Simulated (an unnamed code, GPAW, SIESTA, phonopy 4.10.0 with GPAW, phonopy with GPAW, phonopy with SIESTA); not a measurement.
# LiH (Fm-3m): zone-centre modes from displaced atoms, part 3 of 3

Is this structure of LiH (Fm-3m) stable at the zone centre, and do the programs agree?

unnamed code; DFT PBE, scalar-relativistic, plane waves, PAW (first level; the others are named where they enter).

So far, highest optical zone-centre mode (no LO-TO term) (cm⁻¹): step 5 (reference phonons by linear response, PBE) 585; step 7 (force constants by phonopy, SIESTA PBE TZP) 589; step 10 (force constants by phonopy, SIESTA PBE DZP) 595.

The database entry behind the starting cell differs from later determinations by our own check (the deuteride, about 0.2 % short), so it need not match the best structure at ambient conditions.

### Step 12. Forces on displaced atoms, GPAW PBE szp(dzp)

Atomic orbitals (szp(dzp)) on a grid make a smaller and less complete basis than plane waves.

This step: DFT PBE, scalar-relativistic, numerical atomic orbitals (szp(dzp)), GPAW PAW setups (GPAW 26.7.0).

Input file forces.py:

```python
import os
import numpy as np
from ase.io import read, write
from gpaw import GPAW, FermiDirac
from glob import glob
from ase.parallel import parprint, world

def calculator(label):
    return GPAW(mode='lcao', basis='szp(dzp)', h=0.14, xc='PBE', kpts={'size': (8, 8, 8), 'gamma': True},
                occupations=FermiDirac(0.01), convergence={'density': 1e-7}, maxiter=200, txt=label + '.txt')

forces = []
for name in sorted(glob('POSCAR-*')):
    atoms = read(name, format='vasp')
    atoms.calc = calculator(name.replace('POSCAR', 'disp'))
    forces.append(atoms.get_forces())
    parprint(name, 'energy', round(atoms.get_potential_energy(), 6), 'eV  largest force', round(float(abs(forces[-1]).max()), 5), 'eV/A', flush=True)
if world.rank == 0:
    np.save('forces.npy', np.array(forces))
```

Input file POSCAR:

```
Li H 
 1.0000000000000000
    -2.0034511003000000    0.0000000000000000    2.0034511003000000
     0.0000000000000000    2.0034511003000000    2.0034511003000000
    -2.0034511003000000    2.0034511003000000    0.0000000000000000
 Li  H  
   1   1
Direct
 -0.0000000000000000  0.0000000000000000 -0.0000000000000000
  0.5000000000000000  0.5000000000000000  0.5000000000000000
```

Input file displace.py:

```python
import phonopy
from phonopy.interface.calculator import read_crystal_structure, write_supercells_with_displacements

cell, info = read_crystal_structure('POSCAR', interface_mode='vasp')
ph = phonopy.Phonopy(cell, supercell_matrix=[1, 1, 1], primitive_matrix='P')
ph.generate_displacements(distance=0.02)
write_supercells_with_displacements('vasp', ph.supercell, ph.supercells_with_displacements)
ph.save('phonopy_disp.yaml')
print(len(ph.supercells_with_displacements), 'displaced supercells of', len(ph.supercell), 'atoms')
```

On the command line:

```sh
> python displace.py
> mpirun -n 2 gpaw python forces.py
```

Output:

```text
POSCAR-001 energy -5.933396 eV  largest force 0.02217 eV/A
POSCAR-002 energy -5.933309 eV  largest force 0.02409 eV/A
```

Numbers from this step:

```
net force left over, by displaced cell : 6.40e-4, 0.00256 eV/Å
```

The largest force components lie between 0.022 and 0.024 eV/Å.

### Step 13. From forces to phonons, GPAW PBE szp(dzp)

Input file phonons.py:

```python
import numpy as np
import phonopy

ph = phonopy.load('phonopy_disp.yaml', produce_fc=False, is_nac=False)
f = np.load('forces.npy')
ph.forces = f - f.mean(axis=1, keepdims=True)
ph.produce_force_constants()
ph.symmetrize_force_constants()
ph.run_qpoints([[0, 0, 0]])
print('THz', np.round(ph.qpoints.frequencies[0], 3))
ph.set_irreps([0, 0, 0], degeneracy_tolerance=0.05)
ph.show_irreps()
```

On the command line:

```sh
> python phonons.py
```

Output:

```text
THz [ 0.     0.     0.    20.941 20.941 20.941]

-------------------------------
  Irreducible representations
-------------------------------
q-point: [0. 0. 0.]
Point group: m-3m
Point group at q-point: m-3m

Original rotation matrices:

     1         2         3         4         5         6
 --------  --------  --------  --------  --------  --------
  1  0  0  -1  0  0   1  1  1  -1 -1 -1   0  1  0   0 -1  0
  0  1  0   0 -1  0   0  0 -1   0  0  1   1  0  0  -1  0  0
  0  0  1   0  0 -1  -1  0  0   1  0  0  -1 -1 -1   1  1  1

     7         8         9        10        11        12
 --------  --------  --------  --------  --------  --------
[...]
13        14        15        16        17        18
 --------  --------  --------  --------  --------  --------
[...]
37        38        39        40        41        42
[...]
43        44        45        46        47        48
[...]
Transformation matrix:

-0.500  0.000 -0.500
 0.000  0.500  0.500
 0.500  0.500  0.000

[...]
C4        S4       C4^2       sgh       C2        sgd
[...]
C4^2       sgh       C2        sgd       C3        S6
[...]
C2        sgd       C3        S6        C4        S4
[...]
C3        S6        C2        sgd       C3        S6
[...]
C4        S4        C3        S6        C4        S4
[...]
C3        S6        C2        sgd       C3        S6
 --------  --------  --------  --------  --------  --------
[...]
C2        sgd       C3        S6        C4        S4
 --------  --------  --------  --------  --------  --------
[...]
0  0 -1   0  0  1   0  0 -1   0  0  1   0  0 -1   0  0  1
  0 -1  0   0  1  0  -1  0  0   1  0  0   0  1  0   0 -1  0

Character table:

  1 (   0.000): T1u
    ( 3,   0.0) ( 3, 180.0) ( 1,   0.0) ( 1, 180.0) ( 1, 180.0) ( 1,   0.0)
    ( 1,   0.0) ( 1, 180.0) ( 1, 180.0) ( 1,   0.0) ( 1, 180.0) ( 1,   0.0)
    ( 1, 180.0) ( 1,   0.0) ( 1, 180.0) ( 1,   0.0) ( 0,   0.0) ( 0,   0.0)
[...]
4 (  20.941): T1u
[...]
( 0,   0.0) ( 0,   0.0) ( 1, 180.0) ( 1,   0.0) ( 0,   0.0) ( 0,   0.0)
    ( 1, 180.0) ( 1,   0.0) ( 0,   0.0) ( 0,   0.0) ( 1,   0.0) ( 1, 180.0)
```

Worked out from the results:

| Quantity | Value |
| --- | --- |
| highest optical zone-centre mode (no LO-TO term) | 698.5 cm⁻¹ |
| lowest optical zone-centre mode | 698.5 cm⁻¹ |

No LO-TO term; unit eigenvectors of the mass-weighted matrix. The modes at Γ (shares of kinetic energy by element, %):

| mode | frequency (cm⁻¹) | symmetry | Li % | H % |
| --- | --- | --- | --- | --- |
| 1 | 0.0 | T1u | 87 | 13 |
| 2 | 0.0 | T1u | 87 | 13 |
| 3 | 0.0 | T1u | 87 | 13 |
| 4 | 698.5 | T1u | 13 | 87 |
| 5 | 698.5 | T1u | 13 | 87 |
| 6 | 698.5 | T1u | 13 | 87 |

The highest optical mode goes from 585 cm⁻¹ in the first level to 698 cm⁻¹ in the same cell.

### Step 14. Side by side: unnamed-code PBE and GPAW PBE szp(dzp)

Worked out from the results:

```yaml
root_mean_square_difference: 113.9 cm⁻¹
largest_difference: 113.9 cm⁻¹
```

Optical modes, paired by symmetry label. Frequencies side by side, by row:

```csv
q (reciprocal lattice),mode,unnamed-code PBE (cm⁻¹),GPAW PBE szp(dzp) (cm⁻¹)
0 0 0,4,584.6,698.5
0 0 0,5,584.6,698.5
0 0 0,6,584.6,698.5
```

The largest difference on the solved modes is 113.9 cm⁻¹, 19 % of the first level's highest frequency, on a mode that goes from 585 to 698 cm⁻¹. With one functional a miss of this size is no scatter between programs: it points to the atomic-orbital basis or the pseudopotentials of the second run.

### Step 15. All levels side by side

Results are set side by side.

Optical modes at the zone centre, no LO-TO term. Levels:

```
            level  volume (Å³/atom)  highest (cm⁻¹)  median (cm⁻¹)  lowest optical (cm⁻¹)  imaginary modes  CPU time (s)
      unnamed PBE             8.041           584.6          584.6                  584.6                0           5.7
   SIESTA PBE TZP             8.041           588.7          588.7                  588.7                0             –
   SIESTA PBE DZP             8.041           594.6          594.6                  594.6                0             –
GPAW PBE szp(dzp)             8.041           698.5          698.5                  698.5                0             –
```

The highest mode spans 584.6 to 698.5 cm⁻¹ over the rows.

### Step 16. What came out

```yaml
space_group_after_relaxation: Fm-3m
volume_per_atom: 8.04 Å³
gap_on_the_k_mesh: 2.98 eV
highest_and_lowest_optical_mode_dft_pbe: 585 and 585 cm⁻¹
highest_and_lowest_optical_mode_siesta_pbe_tzp: 589 and 589 cm⁻¹
highest_and_lowest_optical_mode_siesta_pbe_dzp: 595 and 595 cm⁻¹
highest_and_lowest_optical_mode_gpaw_pbe_szp_dzp: 698 and 698 cm⁻¹
highest_optical_zone_centre_mode_no_lo_to_term_first_level: 584.6 cm⁻¹
```

With unnamed-code PBE the optical modes of LiH at the zone centre lie at 585 cm⁻¹, so it is stable at Γ. Without the LO-TO term the highest polar mode is the transverse one. In the first level's cell, SIESTA PBE TZP misses unnamed-code PBE by 0.70 %, and GPAW PBE szp(dzp), the farthest, misses it by 19 % of its highest frequency (root mean square). Of the further levels SIESTA PBE TZP and SIESTA PBE DZP stand closest, 1.0 % apart by the same measure. The unnamed code's log warns that its response is not converged in the k mesh. No row of the table has an imaginary mode at the zone centre; other wavevectors were not solved. No LO-TO term was added to the displaced-cell results, so polar modes near Γ lack their splitting. These are harmonic frequencies at zero temperature: anharmonic shifts and linewidths and thermal expansion are left out. The unnamed code's log warns that force constants on this k mesh are to be taken as unconverged.

[Host names and launcher messages were left out of these logs when they were recorded.]

[Logs are printed without paths, hosts, clocks, repeated set-up lines and the standing remarks that a program may print on its own settings, such as how far it seeks lower states.]

[Hosts, paths, dates, database ids (printed as entryN), source tags and the programs' standing remarks are cut or masked in the printed files.]
